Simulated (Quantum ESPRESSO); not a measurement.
# Monolayer H-WS2: surface electronic structure, part 2 of 14

Wanted: the bands by layer, the work function or ionisation potential, and valence spectra of monolayer H-WS2.

What experiments report for this system:
- Spin–orbit splitting, valence band splitting at K: 0.42 eV (k-resolved PEEM (microARPES), EDC fits; transferred single layer on hBN flake, annealed in UHV). “Imaging microscopic electronic contrasts at the interface of single-layer WS2 with oxide and boron nitride substrates”, 2019, arxiv:1903.10400.
- Band energy, valence band maximum at K above the local valence band maximum at Gamma: 0.2 eV (k-resolved PEEM (microARPES), EDC fits; transferred single layer; same offset found on SiO2, TiO2 and hBN; one value quoted for all three substrates (hBN, SiO2, TiO2); bands strongly broadened on the oxides). “Imaging microscopic electronic contrasts at the interface of single-layer WS2 with oxide and boron nitride substrates”, 2019, arxiv:1903.10400.
- Band energy, top valence band at Gamma, binding energy below Fermi level: 1.91 eV (nanoARPES, EDC fit; single-layer region of CVD island on bilayer graphene/SiC; 300 K; Additional peak between bilayer WS2 bands, attributed to a single-layer region; energy relative to Fermi level depends on substrate and doping). “Nanoscale patterning of quasiparticle band alignment”, 2019, arxiv:1903.05345.

Quantum ESPRESSO 7.5; DFT, PBEsol, plane waves, ultrasoft GBRV pseudopotentials, scalar-relativistic (the session's first sound run).

So far, gap on the k-mesh (eV): step 2 (the crystal that the slab is cut from) 1.45.

### 3. Relaxation

System of this step: WS2. The cell holds 3 atoms: 2 S and 1 W. Its edges and angles: a = 3.183 Å, b = 3.183 Å, c = 18.118 Å, α = 90.0°, β = 90.0°, γ = 120.0°. It derives from WS2. How the cell was made: sheets cut from a layered crystal; 1 sheet. Regions: L1, 1 atom (1 S); L2, 1 atom (1 W); L3, 1 atom (1 S). Vacuum lies along c.

Levels and vacuum steps follow bond lengths, so the atoms are relaxed first. A dispersion term is on.

Contents of relax.in:

```
&control
  calculation = 'vc-relax'
  prefix = 'pes'
  outdir = './tmp'
  pseudo_dir = './pp'
  tprnfor = .true.
  nstep = 45
  forc_conv_thr = 0.00117
/
&system
  ibrav = 0
  nat = 3
  ntyp = 2
  ecutwfc = 40.0
  ecutrho = 200.0
  occupations = 'smearing'
  nbnd = 21
  smearing = 'fd'
  degauss = 0.00147
  vdw_corr = 'dft-d3'
  dftd3_version = 4
/
&electrons
  conv_thr = 1.8e-08
  mixing_beta = 0.3
  electron_maxstep = 120
  mixing_mode = 'local-TF'
/
&ions
/
&cell
  cell_dofree = '2Dxy'
/
ATOMIC_SPECIES
S 32.0600 s_pbesol_v1.4.uspp.F.UPF
W 183.8400 w_pbesol_v1.2.uspp.F.UPF
CELL_PARAMETERS angstrom
 3.183208560 0.000000000 0.000000000
 -1.591604280 2.756739479 0.000000000
 0.000000000 0.000000000 18.118171628
ATOMIC_POSITIONS crystal
S 0.333333333 0.666666667 0.586050946
W 0.666666667 0.333333333 0.499993886
S 0.333333333 0.666666667 0.413949054
K_POINTS automatic
12 12 1 0 0 0
```

Launch:

```sh
OMP_NUM_THREADS=1 mpirun -n 4 pw.x -nk 4 -in relax.in > relax.out
```

The program printed:

```text
[banner, memory and clock lines left out]
Program PWSCF v.7.5 starts

          URL

     Message from routine setup:
     using ibrav=0 with symmetry is DISCOURAGED, use correct ibrav instead

     G-vector sticks info

     bravais-lattice index     =            0
     lattice parameter (alat)  =       6.0154  a.u.
     unit-cell volume          =    1072.9310 (a.u.)^3
     number of atoms/cell      =            3
     number of atomic types    =            2
     number of electrons       =        26.00
     number of Kohn-Sham states=           21
     kinetic-energy cutoff     =      40.0000  Ry
     charge density cutoff     =     200.0000  Ry
     scf convergence threshold =      1.8E-08
     mixing beta               =       0.3000
     number of iterations used =            8  local-TF  mixing
     energy convergence thresh.=      1.0E-04
     force convergence thresh. =      1.2E-03
     press convergence thresh. =      5.0E-01
     Exchange-correlation= SLA  PW   PSX  PSC
                           (   1   4  10   8   0   0   0)
     nstep                     =           45

     celldm(1)=   6.015392  celldm(2)=   0.000000  celldm(3)=   0.000000
     celldm(4)=   0.000000  celldm(5)=   0.000000  celldm(6)=   0.000000

     crystal axes: (cart. coord. in units of alat)
               a(1) = (   1.000000   0.000000   0.000000 )
               a(2) = (  -0.500000   0.866025   0.000000 )
               a(3) = (   0.000000   0.000000   5.691795 )

     reciprocal axes: (cart. coord. in units 2 pi/alat)
               b(1) = (  1.000000  0.577350 -0.000000 )
               b(2) = (  0.000000  1.154701  0.000000 )
               b(3) = (  0.000000 -0.000000  0.175691 )

     PseudoPot. # 1 for S  read from file:
     ./pp/s_pbesol_v1.4.uspp.F.UPF
     Pseudo is Ultrasoft + core correction, Zval =  6.0
     Generated by new atomic code, or converted to UPF format
     Using radial grid of  907 points,  6 beta functions with:
                l(1) =   0
                l(2) =   0
                l(3) =   1
                l(4) =   1
                l(5) =   2
                l(6) =   2
     Q(r) pseudized with  8 coefficients,  rinner =    1.300   1.300   1.300
                                                       1.300   1.300

     PseudoPot. # 2 for W  read from file:
     ./pp/w_pbesol_v1.2.uspp.F.UPF
     Pseudo is Ultrasoft + core correction, Zval = 14.0
     Generated by new atomic code, or converted to UPF format
     Using radial grid of  923 points,  8 beta functions with:
                l(1) =   0
                l(2) =   0
                l(3) =   0
                l(4) =   1
                l(5) =   1
                l(6) =   2
                l(7) =   2
                l(8) =   3
     Q(r) pseudized with  6 coefficients,  rinner =    1.350   1.350   1.350
                                                       1.350   1.350   1.350
                                                       1.350

     atomic species   valence    mass     pseudopotential
     S                 6.00    32.06000     S ( 1.00)
     W                14.00   183.84000     W ( 1.00)

      6 Sym. Ops. (no inversion) found

   Cartesian axes

     site n.     atom                  positions (alat units)
         1        S      tau(   1) = (  -0.0000000   0.5773503   3.3356820  )
         2        W      tau(   2) = (   0.5000000   0.2886751   2.8458629  )
         3        S      tau(   3) = (  -0.0000000   0.5773503   2.3561133  )

     DFT-D3 Dispersion Correction (3-body terms):
       Reference C6 values for interpolation:

         atom   Coordination number   C6
         S          0.000           268.01
         S          0.995           261.99
         S          1.990           251.62
         W          0.000          1628.72
         W          1.929          1086.81
         W         10.915           796.19

       Values used:

         atom   Coordination number  R0_AB[au]  C6      C8
         S          3.671            3.128    251.62  12327.25
         W          9.742            3.766    796.19 128250.55
         S          3.671            3.128    251.62  12327.25

         Molecular C6 ( Ry / a.u.^6 ) =      3588.74

     number of k points=    19  Fermi-Dirac smearing, width (Ry)=  0.0015
                       cart. coord. in units 2pi/alat
        k(    1) = (   0.0000000   0.0000000   0.0000000), wk =   0.0138889
        k(    2) = (   0.0000000   0.0962250   0.0000000), wk =   0.0833333
        k(    3) = (   0.0000000   0.1924501   0.0000000), wk =   0.0833333
        k(    4) = (   0.0000000   0.2886751   0.0000000), wk =   0.0833333
        k(    5) = (   0.0000000   0.3849002   0.0000000), wk =   0.0833333
        k(    6) = (   0.0000000   0.4811252   0.0000000), wk =   0.0833333
        k(    7) = (   0.0000000  -0.5773503   0.0000000), wk =   0.0416667
        k(    8) = (   0.0833333   0.1443376   0.0000000), wk =   0.0833333
        k(    9) = (   0.0833333   0.2405626   0.0000000), wk =   0.1666667
        k(   10) = (   0.0833333   0.3367877   0.0000000), wk =   0.1666667
        k(   11) = (   0.0833333   0.4330127   0.0000000), wk =   0.1666667
        k(   12) = (   0.0833333   0.5292377   0.0000000), wk =   0.1666667
        k(   13) = (   0.1666667   0.2886751   0.0000000), wk =   0.0833333
        k(   14) = (   0.1666667   0.3849002   0.0000000), wk =   0.1666667
        k(   15) = (   0.1666667   0.4811252   0.0000000), wk =   0.1666667
        k(   16) = (   0.1666667   0.5773503   0.0000000), wk =   0.0833333
[...]
Dense  grid:    51293 G-vectors     FFT dimensions: (  27,  27, 160)

     Smooth grid:    36545 G-vectors     FFT dimensions: (  25,  25, 144)

     Initial potential from superposition of free atoms

     starting charge      25.8996, renormalised to      26.0000

     negative rho (up, down):  6.515E-02 0.000E+00
     Starting wfcs are   21 randomized atomic wfcs

     per-process dynamical memory:    62.7 Mb

     Self-consistent Calculation

     iteration #  1     ecut=    40.00 Ry     beta= 0.30
     Davidson diagonalization with overlap
     ethr =  1.00E-02,  avg # of iterations =  7.6

     Threshold (ethr) on eigenvalues was too large:
     Diagonalizing with lowered threshold

     Davidson diagonalization with overlap
     ethr =  3.23E-04,  avg # of iterations =  4.1

     negative rho (up, down):  6.482E-02 0.000E+00

     total energy              =    -207.32880689 Ry
     estimated scf accuracy    <       0.09497580 Ry

     iteration #  2     ecut=    40.00 Ry     beta= 0.30
[...]
Molecular C6 ( Ry / a.u.^6 ) =      3588.74

     number of k points=    19  Fermi-Dirac smearing, width (Ry)=  0.0015
                       cart. coord. in units 2pi/alat
[...]
k(   12) = (   0.0851620   0.5408515   0.0000000), wk =   0.1666667
        k(   13) = (   0.1703241   0.2950099   0.0000000), wk =   0.0833333
        k(   14) = (   0.1703241   0.3933465   0.0000000), wk =   0.1666667
        k(   15) = (   0.1703241   0.4916832   0.0000000), wk =   0.1666667
        k(   16) = (   0.1703241   0.5900198   0.0000000), wk =   0.0833333
        k(   17) = (   0.2554861   0.4425149   0.0000000), wk =   0.0833333
        k(   18) = (   0.2554861   0.5408515   0.0000000), wk =   0.1666667
        k(   19) = (   0.3406481   0.5900198   0.0000000), wk =   0.0277778

     Dense  grid:    48989 G-vectors     FFT dimensions: (  27,  27, 160)

     Smooth grid:    35135 G-vectors     FFT dimensions: (  24,  24, 144)

     Initial potential from superposition of free atoms

     starting charge      25.8996, renormalised to      26.0000

[...]
Starting wfcs are   21 randomized atomic wfcs

     per-process dynamical memory:    60.7 Mb

     Self-consistent Calculation

[...]
c_bands:  2 eigenvalues not converged
     c_bands:  2 eigenvalues not converged
     c_bands:  3 eigenvalues not converged
     c_bands:  2 eigenvalues not converged
[...]
total energy              =    -207.31362572 Ry
[...]
iteration # 10     ecut=    40.00 Ry     beta= 0.30
     Davidson diagonalization with overlap
     ethr =  2.75E-07,  avg # of iterations =  5.2

[...]
total energy              =    -207.31363719 Ry
     estimated scf accuracy    <       0.00000278 Ry

     iteration # 11     ecut=    40.00 Ry     beta= 0.30
     Davidson diagonalization with overlap
     ethr =  1.07E-08,  avg # of iterations =  3.9

[...]
total energy              =    -207.31363715 Ry
     estimated scf accuracy    <       0.00000298 Ry

     iteration # 12     ecut=    40.00 Ry     beta= 0.30
     Davidson diagonalization with overlap
     ethr =  1.07E-08,  avg # of iterations =  2.0

     negative rho (up, down):  6.772E-02 0.000E+00

     total energy              =    -207.31363768 Ry
     estimated scf accuracy    <       0.00000012 Ry

     iteration # 13     ecut=    40.00 Ry     beta= 0.30
     Davidson diagonalization with overlap
     ethr =  4.70E-10,  avg # of iterations =  2.2

     negative rho (up, down):  6.772E-02 0.000E+00

     total energy              =    -207.31363770 Ry
     estimated scf accuracy    <       0.00000003 Ry

     iteration # 14     ecut=    40.00 Ry     beta= 0.30
     Davidson diagonalization with overlap
     ethr =  1.02E-10,  avg # of iterations =  2.9

     negative rho (up, down):  6.772E-02 0.000E+00

     total energy              =    -207.31363771 Ry
     estimated scf accuracy    <          6.9E-10 Ry

     iteration # 15     ecut=    40.00 Ry     beta= 0.30
     Davidson diagonalization with overlap
     ethr =  2.67E-12,  avg # of iterations =  4.3

     negative rho (up, down):  6.772E-02 0.000E+00

     total energy              =    -207.31363771 Ry
     estimated scf accuracy    <          5.9E-10 Ry

     iteration # 16     ecut=    40.00 Ry     beta= 0.30
     Davidson diagonalization with overlap
     ethr =  2.27E-12,  avg # of iterations =  2.1

     negative rho (up, down):  6.772E-02 0.000E+00

     total energy              =    -207.31363771 Ry
     estimated scf accuracy    <          4.6E-10 Ry

     iteration # 17     ecut=    40.00 Ry     beta= 0.30
     Davidson diagonalization with overlap
     ethr =  1.75E-12,  avg # of iterations =  1.3

     negative rho (up, down):  6.772E-02 0.000E+00

     End of self-consistent calculation

[...]
k =-0.0000 0.0983 0.0000 (  4333 PWs)   bands (ev):

[...]
k =-0.0000 0.1967 0.0000 (  4344 PWs)   bands (ev):

[...]
k =-0.0000 0.2950 0.0000 (  4370 PWs)   bands (ev):

[...]
k =-0.0000 0.3933 0.0000 (  4406 PWs)   bands (ev):

[...]
k =-0.0000 0.4917 0.0000 (  4396 PWs)   bands (ev):

[...]
k = 0.0000-0.5900 0.0000 (  4404 PWs)   bands (ev):

[...]
k = 0.0852 0.5409 0.0000 (  4402 PWs)   bands (ev):

[...]
4.7225   5.7291   8.1935   8.2537   9.3242

          k = 0.1703 0.2950 0.0000 (  4396 PWs)   bands (ev):

[...]
4.9025   6.8159   7.0964   7.7576   8.3462

          k = 0.1703 0.3933 0.0000 (  4394 PWs)   bands (ev):

[...]
5.1667   7.5134   7.7454   7.8768   8.5112

          k = 0.1703 0.4917 0.0000 (  4407 PWs)   bands (ev):

[...]
5.1764   6.5108   8.4264   8.6300   9.2915

          k = 0.1703 0.5900 0.0000 (  4424 PWs)   bands (ev):

   -73.7253 -38.2010 -37.9802 -37.9670 -12.3217 -12.2193  -6.1770  -5.5367
    -4.2889  -3.4025  -2.6711  -2.1160  -0.2873   2.9380   3.9502   3.9633
     5.1211   5.9015   8.8181   9.4920   9.5098

          k = 0.2555 0.4425 0.0000 (  4398 PWs)   bands (ev):

   -73.7266 -38.1578 -37.9944 -37.9714 -12.5234 -12.2804  -5.7664  -5.3328
    -4.0404  -3.5577  -3.2767  -1.8412  -0.4636   2.6465   3.5528   3.7701
     5.5027   7.0834   8.2283   8.6738   9.0051

          k = 0.2555 0.5409 0.0000 (  4411 PWs)   bands (ev):

   -73.7245 -38.1627 -38.0369 -37.9640 -12.2272 -12.1622  -5.7430  -5.7240
    -4.2180  -3.5442  -3.3710  -2.1777  -0.1126   2.5620   3.5111   4.1162
     5.7569   6.5234   7.9702   9.2941   9.9505

          k = 0.3406 0.5900 0.0000 (  4410 PWs)   bands (ev):

   -73.7238 -38.1287 -38.0883 -37.9615 -12.1192 -12.1114  -5.8880  -5.4154
    -4.5332  -3.7778  -3.2447  -2.3468   0.1469   2.2294   3.3667   4.3524
     6.0675   6.7320   7.3828   9.4531  10.7601

     the Fermi energy is     1.6731 ev

!    total energy              =    -207.31363771 Ry
     estimated scf accuracy    <          6.3E-11 Ry
     smearing contrib. (-TS)   =      -0.00000000 Ry
     internal energy E=F+TS    =    -207.31363771 Ry

     The total energy is F=E-TS. E is the sum of the following terms:
     one-electron contribution =    -992.22944391 Ry
     hartree contribution      =     496.54145897 Ry
     xc contribution           =     -57.87906429 Ry
     ewald contribution        =     346.30855565 Ry
     DFT-D3 Dispersion         =      -0.05514413 Ry

     convergence has been achieved in  17 iterations

     negative rho (up, down):  6.772E-02 0.000E+00

     Forces acting on atoms (cartesian axes, Ry/au):

     atom    1 type  1   force =     0.00000000    0.00000000    0.00032239
     atom    2 type  2   force =     0.00000000    0.00000000   -0.00000127
     atom    3 type  1   force =     0.00000000   -0.00000000   -0.00032112

     Total force =     0.000455     Total SCF correction =     0.000008

     Computing stress (Cartesian axis) and pressure

     negative rho (up, down):  6.772E-02 0.000E+00
          total   stress  (Ry/bohr**3)                   (kbar)     P=       -1.31
  -0.00000076   0.00000000  -0.00000000           -0.11        0.00       -0.00
   0.00000000  -0.00000076   0.00000000            0.00       -0.11        0.00
   0.00000000   0.00000000  -0.00002524            0.00        0.00       -3.71

     XML data file, charge density, pseudopotentials, collected wavefunctions

                                        0.00s GPU  (    1830 calls)

Note: The following floating-point exceptions are signalling: IEEE_UNDERFLOW_FLAG
Note: The following floating-point exceptions are signalling: IEEE_UNDERFLOW_FLAG
Note: The following floating-point exceptions are signalling: IEEE_UNDERFLOW_FLAG
Note: The following floating-point exceptions are signalling: IEEE_UNDERFLOW_FLAG
```

It took 74 s on 4 MPI ranks of Intel Xeon 6975P-C (Granite Rapids), shared host; 4.9 min of CPU time.

Step by step:

```csv
step,energy less that of the first step (eV),largest force (eV/Å),volume (Å³)
1,0.0000,0.1445,158.99
2,-0.0165,0.0087,157.74
3,-0.0295,0.1156,156.36
4,-0.0415,0.2008,154.31
5,-0.0462,0.1807,152.57
6,-0.0473,0.1034,152.25
7,-0.0478,0.0076,152.24
8,-0.0327,0.0083,152.24
```

```csv
cell as run,before,after,change
a (Å),3.183,3.115,-2.1 %
b (Å),3.183,3.115,-2.1 %
```

The atoms that moved most (Å, along periodic axes as changes of fractional coordinates times the final cell, across vacuum about the mean position):

```csv
atom,dx,dy,dz,length
S3,0.000,0.000,-0.018,0.018
S1,0.000,0.000,0.018,0.018
```

The relaxed structure:

```xyz
3
Lattice="3.1149 0.0000 0.0000 -1.5574 2.6975 0.0000 0.0000 0.0000 18.1182" Properties=species:S:1:pos:R:3
S     0.0000    1.7984   10.6357
W     1.5574    0.8992    9.0590
S     0.0000    1.7984    7.4824
```

This step gave:

```yaml
free_energy: -2820.6457 eV
fermi_energy: 1.673 eV
pressure: -0.131 GPa
gap_on_the_k_mesh: 1.967 eV
```

The relaxation ends with a largest force of 0.0083 eV/Å.

(Continued in part 3 of 14.)

[Logs are printed without paths, hosts, clocks, repeated set-up lines and the standing remarks that a program may print on its own settings, such as how far it seeks lower states.]

[Hosts, paths, dates, database ids (printed as entryN), source tags and the programs' standing remarks are cut or masked in the printed files.]

[Maps of the electrostatic potential energy from the unnamed code leave out the sawtooth potential of an applied field or a dipole correction, so their vacuum need not be flat; work functions include it.]
